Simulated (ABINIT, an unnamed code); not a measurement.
# Mg2Ge (Fm-3m): one start, several treatments of the self-energy

How much does the gap of Mg2Ge (Fm-3m) depend on the approximation to the self-energy?

Main program and level: ABINIT 10.8.3; PBE and many-body steps on it, plane waves.

The database entry behind the starting cell differs from later determinations by our own check (0.1 to 0.3 % short, probably kX units), so it need not match the best structure at ambient conditions.

## 1. The starting structure

The structure is cubic, space group Fm-3m (No. 225). The conventional cell has a = 6.378 Å, b = 6.378 Å, c = 6.378 Å, α = 90.00°, β = 90.00°, γ = 90.00°. Nearest to Mg lie 4 Ge at 2.76 Å. Nearest to Ge lie 8 Mg at 2.76 Å. Farther neighbours are not listed.

The cell and positions come from the Crystallography Open Database and are kept as given unless a step says otherwise.

## 2. Empty states on the mesh, 4×4×4 mesh, 479 bands

This step: ABINIT 10.8.3; DFT, PBE, plane waves, norm-conserving pseudopotentials.

The sums over transitions need many empty states on a uniform mesh; this step solves for them.

Contents of run.abi:

```
acell 3*1.0 Angstrom
rprim 
  0.000000000000 3.189000000000 3.189000000000
  3.189000000000 0.000000000000 3.189000000000
  3.189000000000 3.189000000000 -0.000000000000
ntypat 2
znucl 12 32
natom 3
typat 1 1 2
xred 
  0.250000000000 0.250000000000 0.250000000000
  0.750000000000 0.750000000000 0.750000000000
  0.000000000000 0.000000000000 0.000000000000
pp_dirpath "pseudos"
pseudos "Mg.upf, Ge.upf"
ecut 56
ngkpt 4 4 4
nshiftk 1
shiftk 0 0 0
kptopt 1
chksymbreak 0
iscf -2
irdden 1
istwfk *1
nband 479
nbdbuf 42
tolwfr 1e-09
nstep 60
prtvol 0
indata_prefix "in"
outdata_prefix "out"
tmpdata_prefix "tmp"
```

The run is started by

```console
> OMP_NUM_THREADS=1 mpirun -n 8 abinit run.abi > log
```

Numbers of over 12 decimals in the logs are rounded to 6 here.

The program printed:

```text
.Version 10.8.3 of ABINIT. v10.8.2 released Aug 2026.

 Symmetries : space group Fm -3 m (#225); Bravais cF (face-center cubic)
[... echo of the input left out ...]
== DATASET  1 ==================================================================
-   mpi_nproc: 8, omp_nthreads: 1 (-1 if OMP is not activated)

--- !DatasetInfo
iteration_state: {dtset: 1, }
dimensions: {natom: 3, nkpt: 8, mband: 479, nsppol: 1, nspinor: 1, nspden: 1, mpw: 8801, }
cutoff_energies: {ecut:  56.0, pawecutdg:  -1.0, }
[...]
7.41235    7.41236    7.43223    7.43578    7.43578    7.43580    7.43710    7.43710
   7.44293    7.44293    7.44296    7.46412    7.48222    7.48223    7.48233    7.49265
   7.49265    7.49289    7.50052    7.53040    7.53152    7.56676    7.56848
 prteigrs : prtvol=0 or 1, do not print more k-points.

== END DATASET(S) ==============================================================
================================================================================

 -outvars: echo values of variables after computation  --------
            nband         479
             nkpt           8
          spgroup         225
 [... the other variables as echoed above ...]

 Calculation completed.
```

The job ended after 6.1 min (8 MPI ranks of Arm Neoverse V1, shared host; peak memory 1.5 GiB).

This step gave:

- gap: 0.1350 eV
- k of the valence top: 0, 0, 0
- k of the conduction bottom: 0.5, 0.5, 0
- least direct gap: 1.045 eV
- k points computed: 8
- lowest point of the top converged band, above the valence top: 187.3607 eV

On this mesh the gap is 0.135 eV.

The density comes from a self-consistent run that is not shown.

## 3. Screening, 4×4×4 mesh, 190 bands, screening to 176.9 eV

The RPA dielectric matrix is built and inverted for each q.

This step: RPA screening on PBE, plane waves, norm-conserving pseudopotentials.

Changes to run.abi since step 2:

```diff
@@ -21,10 +21,11 @@
 chksymbreak 0
-iscf -2
-irdden 1
 istwfk *1
-nband 479
-nbdbuf 42
-tolwfr 1e-09
-nstep 60
-prtvol 0
+occopt 1
+irdwfk 1
+optdriver 3
+nband 190
+ecuteps 6.5
+inclvkb 2
+awtr 1
+symchi 1
 indata_prefix "in"
```

The program printed:

```text
.Version 10.8.3 of ABINIT. v10.8.2 released Aug 2026.

 Symmetries : space group Fm -3 m (#225); Bravais cF (face-center cubic)
[... echo of the input left out ...]
== DATASET  1 ==================================================================
-   mpi_nproc: 8, omp_nthreads: 1 (-1 if OMP is not activated)

--- !DatasetInfo
iteration_state: {dtset: 1, }
dimensions: {natom: 3, nkpt: 8, mband: 190, nsppol: 1, nspinor: 1, nspden: 1, mpw: 8801, }
cutoff_energies: {ecut:  56.0, pawecutdg:  -1.0, }
electrons: {nelect:   4.20000000E+01, charge:   0.00000000E+00, occopt:   1.00000000E+00, tsmear:   1.00000000E-02, }

 SCREENING: Calculation of the susceptibility and dielectric matrices

 Based on a program developped by R.W. Godby, V. Olevano, G. Onida, and L. Reining.
 Incorporated in ABINIT by V. Olevano, G.-M. Rignanese, and M. Torrent.
.Using double precision arithmetic ; gwpc =  8

[... cell and pseudopotentials left out ...]
--------------------------------------------------------------------------------

 ==== K-mesh for the wavefunctions ====
 Number of points in the irreducible wedge :     8
[... list of points left out ...]
 Together with 48 symmetry operations and time-reversal symmetry
 yields    64 points in the full Brillouin Zone.

 ==== Q-mesh for the screening function ====
 Number of points in the irreducible wedge :     8
[... list of points left out ...]
 Together with 48 symmetry operations and time-reversal symmetry
 yields    64 points in the full Brillouin Zone.

 setmesh: FFT mesh size selected  =    40x   40x   40
          total number of points  =        64000

 vcoul_init : cutoff-mode = AUXILIARY_FUNCTION
 q-points for optical limit:   1
     1)      0.000010    0.000020    0.000030

- screening: taking advantage of time-reversal symmetry
- Maximum band index for partially occupied states nbvw = 21
- Remaining bands to be divided among processors   nbcw = 169
- Number of bands treated by each node ~21

 Number of electrons calculated from density =   42.0000; Expected =   42.0000
 average of density, n =  0.095953
 r_s =    1.3550
 omega_plasma =   29.8803 [eV]

 calculating chi0 at frequencies [eV] :
  1    0.000000E+00    0.000000E+00
  2    0.000000E+00    2.988031E+01

--------------------------------------------------------------------------------
  q-point number  1        q = ( 0.000000, 0.000000, 0.000000) [r.l.u.]
--------------------------------------------------------------------------------
[... chi0 elements left out ...]
 For q-point:  0.000010 0.000020 0.000030
  dielectric constant =  37.3908
  dielectric constant without local fields =  41.9694

  Average fulfillment of the sum rule on Im[epsilon] for q-point    1 :     49.64  [%]
[... wings left out ...]
  q-point number  2        q = ( 0.250000, 0.000000, 0.000000) [r.l.u.]
--------------------------------------------------------------------------------
[... chi0 elements left out ...]
  Average fulfillment of the sum rule on Im[epsilon] for q-point    2 :     55.42  [%]

 [... 6 further q-points ...]
```

The job ended after 2.5 min (8 MPI ranks; peak memory 4.2 GiB; 20 min of CPU time).

Numbers from this step:

- ε∞ with local fields, on this mesh, along the program's q direction: 37.39
- the same without local fields: 41.97
- plasma frequency: 29.88 eV
- plane waves in the screening matrix: 331

Local fields lower ε∞ by 11 %.

## 4. G0W0, Godby-Needs plasmon pole

The self-energy is evaluated for the states that the input lists, and the levels follow from it, in one-shot runs by the linearised quasiparticle equation.

This step: G0W0 on PBE, plane waves, norm-conserving pseudopotentials.

Changes to run.abi since step 3:

```diff
@@ -24,8 +24,17 @@
 irdwfk 1
-optdriver 3
+optdriver 4
 nband 190
+gwcalctyp 0
+ecutsigx 56
+symsigma 1
+nkptgw 2
+kptgw 
+  0.0000000000 0.0000000000 0.0000000000
+  0.5000000000 0.5000000000 0.0000000000
+bdgw 
+  19 25
+  20 23
 ecuteps 6.5
-inclvkb 2
-awtr 1
-symchi 1
+irdscr 1
+ppmodel 1
 indata_prefix "in"
```

The program printed:

```text
.Version 10.8.3 of ABINIT. v10.8.2 released Aug 2026.

 Symmetries : space group Fm -3 m (#225); Bravais cF (face-center cubic)
[... echo of the input left out ...]
== DATASET  1 ==================================================================
-   mpi_nproc: 8, omp_nthreads: 1 (-1 if OMP is not activated)

--- !DatasetInfo
iteration_state: {dtset: 1, }
dimensions: {natom: 3, nkpt: 8, mband: 190, nsppol: 1, nspinor: 1, nspden: 1, mpw: 8801, }
cutoff_energies: {ecut:  56.0, pawecutdg:  -1.0, }
electrons: {nelect:   4.20000000E+01, charge:   0.00000000E+00, occopt:   1.00000000E+00, tsmear:   1.00000000E-02, }

 SIGMA: Calculation of the GW corrections

 Based on a program developped by R.W. Godby, V. Olevano, G. Onida, and L. Reining.
 Incorporated in ABINIT by V. Olevano, G.-M. Rignanese, and M. Torrent.
.Using double precision arithmetic ; gwpc =  8

[... cell and pseudopotentials left out ...]
--------------------------------------------------------------------------------

 ==== K-mesh for the wavefunctions ====
 Number of points in the irreducible wedge :     8
[... list of points left out ...]
 Together with 48 symmetry operations and time-reversal symmetry
 yields    64 points in the full Brillouin Zone.

 ==== Q-mesh for screening function ====
 Number of points in the irreducible wedge :     8
[... list of points left out ...]
 Together with 48 symmetry operations and time-reversal symmetry
 yields    64 points in the full Brillouin Zone.

 vcoul_init : cutoff-mode = AUXILIARY_FUNCTION
 q-points for optical limit:   1
     1)      0.000010    0.000020    0.000030
 setmesh: FFT mesh size selected  =    60x   60x   60
          total number of points  =       216000

 Number of electrons calculated from density =   42.0000; Expected =   42.0000
 average of density, n =  0.095953
 r_s =    1.3550
 omega_plasma =   29.8803 [eV]

 === KS Band Gaps ===
  >>>> For spin  1
   Minimum direct gap =   1.0453 [eV], located at k-point      :   0.0000  0.0000  0.0000
   Fundamental gap    =   0.1347 [eV], Top of valence bands at :   0.0000  0.0000  0.0000
                                       Bottom of conduction at :   0.5000  0.5000  0.0000
 SIGMA fundamental parameters:
 PLASMON POLE MODEL  1
 number of plane-waves for SigmaX                 8801
 number of plane-waves for SigmaC and W            331
 number of plane-waves for wavefunctions          8801
 number of bands                                   190
 number of independent spin polarizations            1
 number of spinorial components                      1
 number of k-points in IBZ                           8
 number of q-points in IBZ                           8
 number of symmetry operations                      48
 number of k-points in BZ                           64
 number of q-points in BZ                           64
 number of frequencies for dSigma/dE                 9
 frequency step for dSigma/dE [eV]                0.25
 number of omega for Sigma on real axis              0
 max omega for Sigma on real axis  [eV]           0.00
 zcut for avoiding poles [eV]                     0.10

 EPSILON^-1 parameters (SCR file):
 dimension of the eps^-1 matrix on file            331
 dimension of the eps^-1 matrix used               331
 number of plane-waves for wavefunctions          8801
 number of bands                                   190
 number of q-points in IBZ                           8
 number of frequencies                               2
 number of real frequencies                          1
 number of imag frequencies                          1

 matrix elements of self-energy operator (all in [eV])

 Perturbative Calculation

--- !SelfEnergy_ee
iteration_state: {dtset: 1, }
kpoint     : [   0.000,    0.000,    0.000, ]
spin       : 1
KS_gap     :    1.045
QP_gap     :    1.609
Delta_QP_KS:    0.564
data: !SigmaeeData |
     Band     E0 <VxcDFT>   SigX SigC(E0)      Z dSigC/dE  Sig(E)    E-E0       E
       19   4.964 -11.379 -12.605   0.565   0.777  -0.287 -11.893  -0.514   4.450
       20   4.964 -11.379 -12.605   0.565   0.777  -0.287 -11.893  -0.514   4.450
       21   4.964 -11.379 -12.605   0.565   0.777  -0.287 -11.893  -0.514   4.450
       22   6.009 -11.247  -7.331  -3.852   0.783  -0.277 -11.197   0.050   6.059
       23   7.774  -9.833  -5.688  -4.090   0.777  -0.287  -9.790   0.043   7.817
       24   7.774  -9.833  -5.688  -4.090   0.777  -0.287  -9.790   0.043   7.817
       25   7.774  -9.833  -5.688  -4.090   0.777  -0.287  -9.790   0.043   7.817

--- !SelfEnergy_ee
iteration_state: {dtset: 1, }
kpoint     : [   0.500,    0.500,    0.000, ]
spin       : 1
KS_gap     :    2.156
QP_gap     :    2.580
Delta_QP_KS:    0.424
data: !SigmaeeData |
     Band     E0 <VxcDFT>   SigX SigC(E0)      Z dSigC/dE  Sig(E)    E-E0       E
       20   2.942 -10.548 -12.606   1.289   0.765  -0.308 -11.136  -0.588   2.354
       21   2.942 -10.548 -12.606   1.289   0.765  -0.308 -11.136  -0.588   2.354
       22   5.099  -8.133  -4.808  -3.534   0.790  -0.266  -8.298  -0.164   4.934
       23   5.507  -9.743  -6.202  -3.634   0.783  -0.276  -9.815  -0.072   5.435

== END DATASET(S) ==============================================================
================================================================================

 -outvars: echo values of variables after computation  --------
           etotal      0.0000000000E+00
            nband         190
             nkpt           8
          spgroup         225
 [... the other variables as echoed above ...]

 Calculation completed.
```

Run time: 21 s. Hardware: 8 MPI ranks; peak memory 3.5 GiB; 2.8 min of CPU time.

This step gave:

| Quantity | Value |
| --- | --- |
| G0W0 gap on the points computed | 0.484 eV |
| starting gap on the mesh | 0.1350 eV |
| k of the valence top | 0, 0, 0 |
| k of the conduction bottom | 0.5, 0.5, 0 |
| Z at the valence top | 0.777 |
| Z at the conduction bottom | 0.79 |
| least direct G0W0 gap on the computed points | 1.609 eV |

The gap on the mesh goes from 0.13 eV to 0.48 eV, a correction of +0.35 eV.

## 5. G0W0, Hybertsen-Louie plasmon pole

Changes to run.abi since step 4:

```diff
@@ -38,3 +38,3 @@
 irdscr 1
-ppmodel 1
+ppmodel 2
 indata_prefix "in"
```

The program printed:

```text
.Version 10.8.3 of ABINIT. v10.8.2 released Aug 2026.

 Symmetries : space group Fm -3 m (#225); Bravais cF (face-center cubic)
[... echo of the input left out ...]
== DATASET  1 ==================================================================
-   mpi_nproc: 8, omp_nthreads: 1 (-1 if OMP is not activated)

--- !DatasetInfo
iteration_state: {dtset: 1, }
dimensions: {natom: 3, nkpt: 8, mband: 190, nsppol: 1, nspinor: 1, nspden: 1, mpw: 8801, }
cutoff_energies: {ecut:  56.0, pawecutdg:  -1.0, }
electrons: {nelect:   4.20000000E+01, charge:   0.00000000E+00, occopt:   1.00000000E+00, tsmear:   1.00000000E-02, }

 SIGMA: Calculation of the GW corrections

 Based on a program developped by R.W. Godby, V. Olevano, G. Onida, and L. Reining.
 Incorporated in ABINIT by V. Olevano, G.-M. Rignanese, and M. Torrent.
.Using double precision arithmetic ; gwpc =  8

[... cell and pseudopotentials left out ...]
--------------------------------------------------------------------------------

 ==== K-mesh for the wavefunctions ====
 Number of points in the irreducible wedge :     8
[... list of points left out ...]
 Together with 48 symmetry operations and time-reversal symmetry
 yields    64 points in the full Brillouin Zone.

 ==== Q-mesh for screening function ====
 Number of points in the irreducible wedge :     8
[... list of points left out ...]
 Together with 48 symmetry operations and time-reversal symmetry
 yields    64 points in the full Brillouin Zone.

 vcoul_init : cutoff-mode = AUXILIARY_FUNCTION
 q-points for optical limit:   1
     1)      0.000010    0.000020    0.000030
 setmesh: FFT mesh size selected  =    60x   60x   60
          total number of points  =       216000

 Number of electrons calculated from density =   42.0000; Expected =   42.0000
[...]
number of omega for Sigma on real axis              0
 max omega for Sigma on real axis  [eV]           0.00
 zcut for avoiding poles [eV]                     0.10

 EPSILON^-1 parameters (SCR file):
 dimension of the eps^-1 matrix on file            331
 dimension of the eps^-1 matrix used               331
 number of plane-waves for wavefunctions          8801
 number of bands                                   190
 number of q-points in IBZ                           8
 number of frequencies                               2
 number of real frequencies                          1
 number of imag frequencies                          1

 matrix elements of self-energy operator (all in [eV])

 Perturbative Calculation

--- !SelfEnergy_ee
iteration_state: {dtset: 1, }
kpoint     : [   0.000,    0.000,    0.000, ]
spin       : 1
KS_gap     :    1.045
QP_gap     :    1.599
Delta_QP_KS:    0.553
data: !SigmaeeData |
     Band     E0 <VxcDFT>   SigX SigC(E0)      Z dSigC/dE  Sig(E)    E-E0       E
       19   4.964 -11.379 -12.605  -0.050   0.858  -0.166 -12.473  -1.094   3.870
       20   4.964 -11.379 -12.605  -0.050   0.858  -0.166 -12.473  -1.094   3.870
       21   4.964 -11.379 -12.605  -0.050   0.858  -0.166 -12.473  -1.094   3.870
[...]
--- !SelfEnergy_ee
iteration_state: {dtset: 1, }
kpoint     : [   0.500,    0.500,    0.000, ]
spin       : 1
KS_gap     :    2.156
QP_gap     :    2.706
Delta_QP_KS:    0.550
data: !SigmaeeData |
     Band     E0 <VxcDFT>   SigX SigC(E0)      Z dSigC/dE  Sig(E)    E-E0       E
[...]
22   5.099  -8.133  -4.808  -4.085   0.866  -0.155  -8.791  -0.658   4.441
       23   5.507  -9.743  -6.202  -4.227   0.862  -0.160 -10.334  -0.591   4.916

== END DATASET(S) ==============================================================
================================================================================

 -outvars: echo values of variables after computation  --------
           etotal      0.0000000000E+00
            nband         190
             nkpt           8
          spgroup         225
 [... the other variables as echoed above ...]

 Calculation completed.
```

Wall time 19 s (8 MPI ranks); peak memory 3.4 GiB.

Numbers from this step:

| Item | Value |
| --- | --- |
| G0W0 gap on the points computed | 0.5710 eV |
| starting gap on the mesh | 0.1350 eV |
| k of the valence top | 0, 0, 0 |
| k of the conduction bottom | 0.5, 0.5, 0 |
| Z at the valence top | 0.858 |
| Z at the conduction bottom | 0.866 |
| least direct G0W0 gap on the computed points | 1.599 eV |

Against G0W0 in ABINIT (4×4×4 mesh, 190 bands, screening to 176.9 eV, Godby-Needs plasmon pole), the gap moves by +0.087 eV.

## 6. G0W0, von der Linden-Horsch plasmon pole

Changes to run.abi since step 5:

```diff
@@ -38,3 +38,3 @@
 irdscr 1
-ppmodel 2
+ppmodel 3
 indata_prefix "in"
```

The program printed:

```text
.Version 10.8.3 of ABINIT. v10.8.2 released Aug 2026.

 Symmetries : space group Fm -3 m (#225); Bravais cF (face-center cubic)
[... echo of the input left out ...]
== DATASET  1 ==================================================================
-   mpi_nproc: 8, omp_nthreads: 1 (-1 if OMP is not activated)

--- !DatasetInfo
iteration_state: {dtset: 1, }
dimensions: {natom: 3, nkpt: 8, mband: 190, nsppol: 1, nspinor: 1, nspden: 1, mpw: 8801, }
cutoff_energies: {ecut:  56.0, pawecutdg:  -1.0, }
[...]
Band     E0 <VxcDFT>   SigX SigC(E0)      Z dSigC/dE  Sig(E)    E-E0       E
[...]
22   5.099  -8.133  -4.808  -4.258   0.881  -0.135  -8.955  -0.821   4.278
       23   5.507  -9.743  -6.202  -4.354   0.875  -0.143 -10.454  -0.711   4.796

== END DATASET(S) ==============================================================
================================================================================

 -outvars: echo values of variables after computation  --------
           etotal      0.0000000000E+00
            nband         190
             nkpt           8
          spgroup         225
 [... the other variables as echoed above ...]

 Calculation completed.
```

Elapsed: 11 s, on 8 MPI ranks; peak memory 3.3 GiB.

Numbers from this step:

| Item | Value |
| --- | --- |
| G0W0 gap on the points computed | 0.5290 eV |
| starting gap on the mesh | 0.1350 eV |
| k of the valence top | 0, 0, 0 |
| k of the conduction bottom | 0.5, 0.5, 0 |
| least direct G0W0 gap on the computed points | 1.717 eV |

Against G0W0 in ABINIT (4×4×4 mesh, 190 bands, screening to 176.9 eV, Godby-Needs plasmon pole), the gap moves by +0.045 eV.

(Part 1 of 2 ends here.)

[Paths, hosts, dates, memory and timing lines, banners, echoed tables and standing remarks are left out of the program output.]

[Logs are printed without paths, hosts, clocks, repeated set-up lines and the standing remarks that a program may print on its own settings, such as how far it seeks lower states.]

[Runs of the session that timed out or met a known fault of the program may be left out.]

[Hosts, paths, dates, database ids (printed as entryN), source tags and the programs' standing remarks are cut or masked in the printed files.]

[G0W0 gaps are taken among the corrected bands and points alone; a level outside them can change the order at an edge.]

[Where the unnamed code stands beside ABINIT at settings called matched, ABINIT's density can come from a denser mesh and the files from another edition; pairs whose starting gaps differed by over 0.03 eV were left out, so agreement reads better than it is.]
